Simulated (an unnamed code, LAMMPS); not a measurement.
# Liquid mixture of 1,4-dioxane and H2O at 300 K (141 atoms): support functions against a reference

Aim: test how closely localised support functions follow the reference on liquid mixture of 1,4-dioxane and H2O at 300 K (141 atoms), and at what cost. A setting counts as converged where the r.m.s. difference of forces stays under 1 % of the r.m.s. force.

Method: Kohn-Sham DFT, PBE+D4, PAW (set soft_2), plane waves, in the unnamed code.

## (1) The starting structure

The cell holds 141 atoms: 24 C, 31 O and 86 H. Its edges and angles: a = 11.242 Å, b = 11.242 Å, c = 11.242 Å, α = 90.0°, β = 90.0°, γ = 90.0°. 6 1,4-dioxane, 19 H2O placed at random, at 1.02 g/cm³; overlaps pushed apart, then 10 ps at 450 K with MMFF94 bonds, angles, torsions, charges and radii (Halgren, J. Comput. Chem. 17, 490 (1996)) in harmonic and 12-6 forms; SPC/E water (Berendsen, Grigera and Straatsma, J. Phys. Chem. 91, 6269 (1987)). Snapshot after 20 ps at 300 K and fixed volume.

What the set-up can't give: The network of contacts between molecules at the start is that of the classical potential that made the cell, and needn't be the one that DFT or experiment would give. The density was typed from a rule of thumb and may lie off the real one at this temperature. The Brillouin zone is sampled at Γ only, in a cell whose shortest periodic width is 11 Å.

## (2) Making the structure

A classical potential supplies the starting structure, since it reaches far longer times than DFT.

This step: classical MD, MMFF94 bonds, angles, torsions, charges and radii (Halgren, J. Comput. Chem. 17, 490 (1996)) in harmonic and 12-6 forms; SPC/E water (Berendsen, Grigera and Straatsma, J. Phys. Chem. 91, 6269 (1987)) (LAMMPS 22 Jul 2025 - Update 4).

in.lmp

```
# liquid mixture of 1,4-dioxane and H2O
units real
atom_style full
boundary p p p
bond_style harmonic
angle_style harmonic
dihedral_style opls
improper_style harmonic
special_bonds lj 0 0 0.5 coul 0 0 0.75
read_data data.lmp
neigh_modify delay 0 every 1 check yes one 4000
comm_modify cutoff 12.0
timestep 0.5
thermo_style custom step time temp pe press density
thermo_modify norm yes
# push overlapping molecules apart
pair_style soft 2.6
pair_coeff * * 0.0
variable a equal ramp(1,60)
fix ad all adapt 1 pair soft a * * v_a
velocity all create 450 63042 mom yes dist gaussian
fix lim all nve/limit 0.03
fix lan all langevin 450 450 50 63043 zero yes
thermo 1000
run 3000 post no
unfix ad
pair_style lj/cut/coul/long 9.0
pair_modify mix arithmetic tail yes
pair_coeff 1 1 0.0678 3.3680   # C
pair_coeff 2 2 0.0763 3.0430   # O
pair_coeff 3 3 0.0216 2.5400   # H
pair_coeff 4 4 0.1553 3.1660   # O
pair_coeff 5 5 0.0000 1.0000   # H
kspace_style pppm 1.0e-4
# [... 18 lines left out ...]
compute msd all msd com yes
thermo 5000
fix md all nvt temp 300 300 100
run 20000 post no
print "== T300: mean square displacement over the hold $(c_msd[4]:%.2f) A^2"
unfix md
uncompute msd
write_dump all custom T300.dump id type xs ys zs modify sort id
```

Run with:

```
$ lmp -in in.lmp -log none -nocite
```

Numbers of over 12 decimals in the logs are rounded to 6 here.

Output:

```text
LAMMPS (22 Jul 2025 - Update 4)
Reading data file ...
  orthogonal box = (0 0 0) to (11.24156 11.24156 11.24156)
  141 atoms
  orthogonal box = (0 0 0) to (11.24156 11.24156 11.24156)
  122 bonds
  175 angles
  180 dihedrals
   Step          Time           Temp          PotEng         Press         Density
         0   0              450            0.4726943     -2970.232       1.0180007
      1000   500            434.51499      1.5072509      25840.903      1.0180007
      2000   1000           395.1891       1.3865184      24812.905      1.0180007
      3000   1500           441.2881       1.3963324      35091.343      1.0180007
PPPM initialization ...
  G vector (1/distance) = 0.31278315
  grid = 8 8 8
  estimated relative force accuracy = 1.9903588e-05
   Step          Time           Temp          PotEng         Press         Density
      3000   1500           441.2881       2.4280616      21357.438      1.0180007
      3100   1550           441.2881       0.24583718     833.33709      1.0180007
      3200   1600           441.2881       0.047176924    1981.5809      1.0180007
      3300   1650           441.2881      -0.020113566    2754.8935      1.0180007
Minimization stats:
  Stopping criterion = max iterations
  Energy initial, next-to-last, final =
       2.4280616455814 -0.0200717721059305 -0.0201135660236506
  Force two-norm initial, final = 524.25599 3.8482389
  Iterations, force evaluations = 300 657
   Step          Time           Temp          PotEng         Press         Density
         0   0              450           -0.020113566    2871.8779      1.0180007
      1000   500            371.08512      1.373732       10352.362      1.0180007
      2000   1000           418.43228      1.2584327      19938.824      1.0180007
   Step          Time           Temp          PotEng         Press         Density
      2000   1000           484.13652      1.0614434      14466.701      1.0180007
[... 5 lines left out ...]
   Step          Time           Temp          PotEng         Press         Density
[... 4 lines left out ...]
   Step          Time           Temp          PotEng         Press         Density
[... 2 lines left out ...]
     25000   24000          304.35625      0.69400636    -675.93604      1.0180007
     30000   29000          275.11088      0.75177661     9021.7843      1.0180007
     35000   34000          316.17494      0.72998625    -2113.6607      1.0180007
     37000   36000          319.33994      0.6478047      923.20009      1.0180007
== T300: mean square displacement over the hold 9.20 A^2
```

The input also reads data.lmp (atoms, bonds and types; not printed here).

## (3) Plane-wave single point

The first run uses the default basis; a harder plane-wave run follows as the reference for the support functions.

input.yaml

```yaml
crystal:
  lattice:
    - [11.24156, 0.0, 0.0]
    - [0.0, 11.24156, 0.0]
    - [0.0, 0.0, 11.24156]
  atoms:
    - { symbol: C, position: [0.80593, 0.77445, 0.77145] }
    - { symbol: C, position: [0.8664, 0.67685, 0.69848] }
    - { symbol: O, position: [0.9881, 0.7027, 0.67981] }
    - { symbol: C, position: [0.00907, 0.82979, 0.6734] }
    - { symbol: C, position: [0.89824, 0.89352, 0.62538] }
    - { symbol: O, position: [0.80451, 0.88374, 0.70965] }
    - { symbol: H, position: [0.8571, 0.78947, 0.85626] }
    - { symbol: H, position: [0.70983, 0.75899, 0.80276] }
    - { symbol: H, position: [0.82107, 0.65566, 0.61875] }
    - { symbol: H, position: [0.86078, 0.60028, 0.75981] }
    - { symbol: H, position: [0.0861, 0.83656, 0.61746] }
    - { symbol: H, position: [0.03687, 0.86001, 0.76622] }
    - { symbol: H, position: [0.90853, 0.98714, 0.60342] }
    - { symbol: H, position: [0.86337, 0.85724, 0.54719] }
    - { symbol: C, position: [0.54371, 0.09034, 0.93436] }
    - { symbol: C, position: [0.67521, 0.06058, 0.93771] }
    - { symbol: O, position: [0.71161, 0.00878, 0.04581] }
    - { symbol: C, position: [0.639, 0.04202, 0.15024] }
    - { symbol: C, position: [0.59316, 0.16538, 0.12378] }
    - { symbol: O, position: [0.50426, 0.1614, 0.03435] }
    - { symbol: H, position: [0.49611, 0.00462, 0.93449] }
    - { symbol: H, position: [0.51301, 0.14034, 0.85472] }
    - { symbol: H, position: [0.72346, 0.14688, 0.93079] }
    - { symbol: H, position: [0.70422, 0.00161, 0.86304] }
    - { symbol: H, position: [0.69214, 0.03738, 0.22266] }
    - { symbol: H, position: [0.56862, 0.97972, 0.15121] }
    - { symbol: H, position: [0.54456, 0.19133, 0.20102] }
    - { symbol: H, position: [0.65999, 0.23441, 0.09987] }
    - { symbol: C, position: [0.25292, 0.40533, 0.21608] }
    - { symbol: C, position: [0.31086, 0.31326, 0.2951] }
    - { symbol: O, position: [0.40288, 0.36087, 0.37123] }
    - { symbol: C, position: [0.44959, 0.4731, 0.33271] }
    [... 103 atom lines left out ...]
    - { symbol: O, position: [0.98838, 0.02094, 0.27205] }
    - { symbol: H, position: [0.91963, 0.96524, 0.26292] }
    - { symbol: H, position: [0.0643, 0.97701, 0.25726] }
    - { symbol: O, position: [0.29085, 0.5564, 0.92476] }
    - { symbol: H, position: [0.31163, 0.52111, 0.00373] }
    - { symbol: H, position: [0.33112, 0.51034, 0.86018] }
kpoints:
  mp_grid: { grid: [1, 1, 1] }
hamiltonian:
  xc: pbe
  dispersion: d4
scf:
  occupations: { method: fixed }
output:
  forces: true
  stress: true
  populations: true
  dos:
    method: { smearing: { sigma: 0.08 } }
    de: 0.1
    projected: { site_lists: { C: [C], H: [H], O: [O] } }
  eigenvalues: true
  write_density: true
  write_potential: true
  volumetric_format: npy
  elf: true
```

Run with:

```
$ dft run input.yaml --threads 8 --pin off --max-ram 15872MiB --backend cpu --events-out ev --progress --plain --runs-dir out
```

Output:

```text
Engine: dft, x86_64-unknown-linux-gnu
Pseudopotentials: kind: paw
Pseudopotential: C, paw, valence charge 4, recommended cutoff 420 eV (normal), C.paw
Pseudopotential: O, paw, valence charge 6, recommended cutoff 420 eV (normal), O.paw
Pseudopotential: H, paw, valence charge 1, recommended cutoff 420 eV (normal), H.paw
[... 5 lines on functional and potentials left out ...]
Crystal: 141 atoms, lattice volume = 1420.626 Å³
Basis set: ecut = 420 eV, 27633 PW (Γ), exchange–correlation on 160×160×160 points (8 copies of the dense FFT grid, shifted against one another)
Bands: 325, of which v1, the nominal top of the filled ones, is band 184 counted from 1 (183 counted from 0)
Symmetry: 1 space group operations
Space group: P1 (ITA 1), of the structure as read, at distance tolerance 1.1e-4 Å
k-points: 1
[... 7 lines on functional and potentials left out ...]
Initial density: superposition of atomic densities (neutral atoms: chi_scale 0, normalization atom), corrected by the library's trained network
Initial wavefunctions: pseudopotential atomic-orbital guess
Functional: x = pbe(κ = 0.804, μ = 0.219515), c = pbe(β = 0.066725)
SCF iter   1: F=—  HF=-24983.372231 eV  |F-HF|=—  |Δ(HF+E_count)|=         —  Δρ=5.43e-3  dr2=4.91e-1  ethr=1.77e-3  ⟨swp⟩=5.0  Hψ=1128  notcnv=0  defer=137
preconditioner: auto → Resta (q_TF=auto, 2.178 Å⁻¹)  ε∞=2.2  [insulator: Δε(μ)=4.487 eV  Ē_g=16.948 eV  n_scr=250 (ndim 8)  ℏωp=18.9 eV  f_vac=0.271  ε∞_Penn≈2.2]
SCF iter   2: F=—  HF=-24983.267596 eV  |F-HF|=—  |Δ(HF+E_count)|=   1.05e-1  Δρ=2.86e-3  dr2=1.00e-1  ethr=1.33e-4  ⟨swp⟩=3.0  Hψ=561  notcnv=0  defer=138
SCF iter   3: F=—  HF=-24983.256100 eV  |F-HF|=—  |Δ(HF+E_count)|=   1.15e-2  Δρ=1.21e-3  dr2=2.71e-2  ethr=2.73e-5  ⟨swp⟩=3.0  Hψ=376  notcnv=0  defer=139
SCF iter   4: F=—  HF=-24983.254255 eV  |F-HF|=—  |Δ(HF+E_count)|=   1.85e-3  Δρ=3.49e-4  dr2=2.14e-3  ethr=7.37e-6  ⟨swp⟩=3.0  Hψ=376  notcnv=0  defer=139
SCF iter   5: F=—  HF=-24983.254368 eV  |F-HF|=—  |Δ(HF+E_count)|=   1.13e-4  Δρ=1.35e-4  dr2=2.42e-4  ethr=5.81e-7  ⟨swp⟩=2.0  Hψ=375  notcnv=0  defer=139
SCF iter   6: F=—  HF=-24983.254353 eV  |F-HF|=—  |Δ(HF+E_count)|=   1.43e-5  Δρ=8.02e-5  dr2=7.01e-5  ethr=6.56e-8  ⟨swp⟩=2.0  Hψ=378  notcnv=0  defer=139
SCF iter   7: F=—  HF=-24983.252788 eV  |F-HF|=—  |Δ(HF+E_count)|=   1.57e-3  Δρ=1.64e-5  dr2=3.01e-6  ethr=1.90e-8  ⟨swp⟩=2.0  Hψ=500  notcnv=0  defer=136
SCF iter   8: F=—  HF=-24983.252789 eV  |F-HF|=—  |Δ(HF+E_count)|=   1.00e-6  Δρ=5.47e-6  dr2=3.89e-7  ethr=8.18e-10  ⟨swp⟩=2.0  Hψ=375  notcnv=0  defer=139
SCF iter   9: F=-24983.252789 eV  HF=-24983.252789 eV  |F-HF|=1.66e-8  |Δ(HF+E_count)|=   4.47e-8  Δρ=2.11e-6  dr2=5.27e-8  ethr=2.72e-11  ⟨swp⟩=22.0  Hψ=3174  notcnv=0
SCF 1 converged in 9 iterations: F = -24983.252789 eV  dr2 = 5.27e-8
  greatest PAW one-centre occupation: 0.863 electrons in one spin orbital (limit 2), on the O atom at site 93 (counted from 0), in its partial waves of l = 0
WARN: The input density's exchange-correlation potential varies sharply where the density is thin. Do not read a vacuum level from v_tot or v_xc, or from such a field of the output density. On a cell that repeats whose density bears no net charge and no dipole along the vacuum's axis use v_es (v_loc + v_h of the components); [...]
SCF converged after 9 iterations
Free energy (F): -24983.252789 eV
Harris-Foulkes:  -24983.252789 eV  (|F-HF|=1.66e-8)
Internal energy: -24983.252789 eV  (E = F + TS)
E sigma→0 (E₀):  -24983.252789 eV
Fermi energy:    -1.119357 eV
--- Per-component energies (eV) ---
  E_band       = -3196.300702
  E_kinetic    = 8808.577867
  E_local      = -29447.647379  (includes V_loc(G=0)·N_el)
  E_nonlocal   = 2286.273431
  E_hartree    = 10907.996731
  E_xc         = -4194.075027
  E_vxc        = -5316.811047  (∫ρ·V_xc dr)
  E_paw        = -7343.741498  (= ΣΔE_a)
  E_vpaw       = -1342.656926  (= ΣTr[D̂ρ^β])
  E_aug_tail   = -0.033875  (compensation charges beyond the density's cutoff)
  E_ewald      = -5995.304320
  E_disp       = -5.298717  (pairwise vdW)
  E_smearing   = -0.000000  (= −TS)
  E_closure    = 0.000000  (closes the sum)
  Σ components = -24983.252789   (vs F -24983.252789, Δ=0.00e0)
--- Forces (eV/Å), atoms counted from 1 ---
  atom   1  C     -0.58729112    -0.03842926     1.28797402
  atom   2  C     -1.00971827    -0.44068204     2.68689963
  atom   3  O      0.33286085     0.30131852    -0.23884029
  atom   4  C      0.01315738     0.25510765     0.79028820
  atom   5  C      0.76879268     0.30997020     1.31380043
  atom   6  O     -0.21889905     0.97571920     0.34887652
  atom   7  H     -0.20143654    -0.36753051    -0.47487362
  atom   8  H      1.29929291    -0.29015037    -0.78824007
  atom   9  H     -0.62807764    -0.15972982    -1.20331799
  atom  10  H      0.09908830    -0.29119934    -0.42408203
  atom  11  H      0.53997890     0.46014143    -0.60687363
  atom  12  H     -0.51346645    -0.03183100    -1.03419248
  atom  13  H      0.48317932     0.41205575     0.35900615
  atom  14  H     -0.11328688    -1.21082526    -1.95295904
[...]
atom 140  H      0.05272848    -0.28943258    -0.51017490
  atom 141  H     -0.21432028     0.60902555     1.18417081
  max |Σ_I F_I| component: 1.35e-4 eV/Å
--- Stress (GPa, compression-positive) ---
       -0.000318       0.232633       0.474951
        0.232633      -0.405073      -0.272658
        0.474951      -0.272658       0.194496
  P = ⅓ Tr σ = -0.0703 GPa (-0.703 kbar)
--- Band table (eV) ---
  k-point 0: bands = ["-22.7829", "-22.3455", "-22.1726", "-22.0316", [... 309 levels ...], "11.0424", "11.0994", "11.1080", "11.1272", "11.1972", "11.2490", "11.2914", "11.3321", "11.3895", "11.4147", "11.4689", "11.5506"]
--- Löwdin populations: 141 sites ---
  site symbol       q [e]
     0      C      4.0634
     1      C      4.1012
     2      O      6.3085
[...]
140      H      0.5934
  spilling = 0.012637 (of n_electrons = 368.000000)
```

Elapsed: 6.5 s, on 8 threads of Intel Xeon Platinum 8488C (Sapphire Rapids), shared host; peak memory 1.8 GiB; 47 s of CPU time.

The program notes that the exchange-correlation potential is rough where the density is thin.

The run gave:

- free energy: -24983.2528 eV
- free energy per atom: -177.1862 eV/atom
- SCF cycles: 9
- pressure: -0.0703 GPa
- r.m.s. force component: 0.7143 eV/Å
- longest force: 4.887 eV/Å
- Fermi energy: -1.119 eV
- gap (highest filled to lowest empty level): 4.203 eV
- spilling of the projection: 0.01264

The r.m.s. force component of 0.71 eV/Å and the pressure of -0.070 GPa set the scale for the differences below.

## (4) Plane waves at 750 eV (750 eV)

The grid of the support functions holds more waves than the default cutoff, so they are judged against a harder plane-wave run.

input.yaml, the sections that differ from step 3:

```yaml
output:
  forces: true
  eigenvalues: true
basis:
  ecutwfc: "750 eV"
# crystal, kpoints, hamiltonian, scf: as in step 3
```

Output:

```text
[...]
Crystal: 141 atoms, lattice volume = 1420.626 Å³
Basis set: ecut = 750 eV, 66539 PW (Γ), exchange–correlation on 216×216×216 points (8 copies of the dense FFT grid, shifted against one another)
Bands: 325, of which v1, the nominal top of the filled ones, is band 184 counted from 1 (183 counted from 0)
Symmetry: 1 space group operations
[...]
k-points: 1
[...]
SCF iter   1: F=—  HF=-24983.992619 eV  |F-HF|=—  |Δ(HF+E_count)|=         —  Δρ=5.57e-3  dr2=4.97e-1  ethr=1.77e-3  ⟨swp⟩=5.0  Hψ=1130  notcnv=0  defer=137
[...]
SCF iter   3: F=—  HF=-24983.870459 eV  |F-HF|=—  |Δ(HF+E_count)|=   1.14e-2  Δρ=1.22e-3  dr2=2.74e-2  ethr=2.76e-5  ⟨swp⟩=3.0  Hψ=377  notcnv=0  defer=27
automatic band count: iteration 3 solves 213 bands in place of 325: the levels show a gap, and the empty bands left out lie too high to hold charge; the band table lists the bands solved (type scf.n_extra_bands for more)
SCF iter   4: F=—  HF=-24983.868647 eV  |F-HF|=—  |Δ(HF+E_count)|=   1.81e-3  Δρ=3.55e-4  dr2=2.23e-3  ethr=7.44e-6  ⟨swp⟩=3.0  Hψ=377  notcnv=0  defer=27
[...]
SCF iter   9: F=-24983.870526 eV  HF=-24983.870526 eV  |F-HF|=1.32e-8  |Δ(HF+E_count)|=   9.39e-8  Δρ=2.01e-6  dr2=4.89e-8  ethr=2.72e-11  ⟨swp⟩=14.0  Hψ=1099  notcnv=0
SCF 1 converged in 9 iterations: F = -24983.870526 eV  dr2 = 4.89e-8
[...]
SCF converged after 9 iterations
Free energy (F): -24983.870526 eV
[...]
Internal energy: -24983.870526 eV  (E = F + TS)
E sigma→0 (E₀):  -24983.870526 eV
Fermi energy:    -1.120209 eV
[...]
Σ components = -24983.870526   (vs F -24983.870526, Δ=0.00e0)
--- Forces (eV/Å), atoms counted from 1 ---
  atom   1  C     -0.59259974    -0.03457318     1.29856136
  atom   2  C     -1.01239490    -0.45273554     2.68334003
  atom   3  O      0.33259150     0.30084290    -0.23859506
  atom   4  C      0.02648133     0.25661631     0.79240296
[...]
atom 141  H     -0.22233994     0.61792568     1.19792813
  max |Σ_I F_I| component: 1.05e-4 eV/Å
--- Band table (eV) ---
[...]
```

Elapsed: 7.5 s, on 8 threads; peak memory 3.6 GiB; 55 s of CPU time.

Forces differ from the reference by 8.1 meV/Å r.m.s., 1.1 % of their size, over a tolerance of 1 %; the energy by -4.4 meV/atom. This is the tighter run, so the reference isn't converged in this setting (nor is this run shown to be).

[end of part 1 of 4]

[Logs are printed without paths, hosts, clocks, repeated set-up lines and the standing remarks that a program may print on its own settings, such as how far it seeks lower states.]

[Hosts, paths, dates, database ids (printed as entryN), source tags and the programs' standing remarks are cut or masked in the printed files.]

[The MMFF94 radii named for the starting cell were scaled by 0.96; in molecules described by MMFF94, hydrogen bound to N, O or S took a small fixed 12-6 site in their place.]
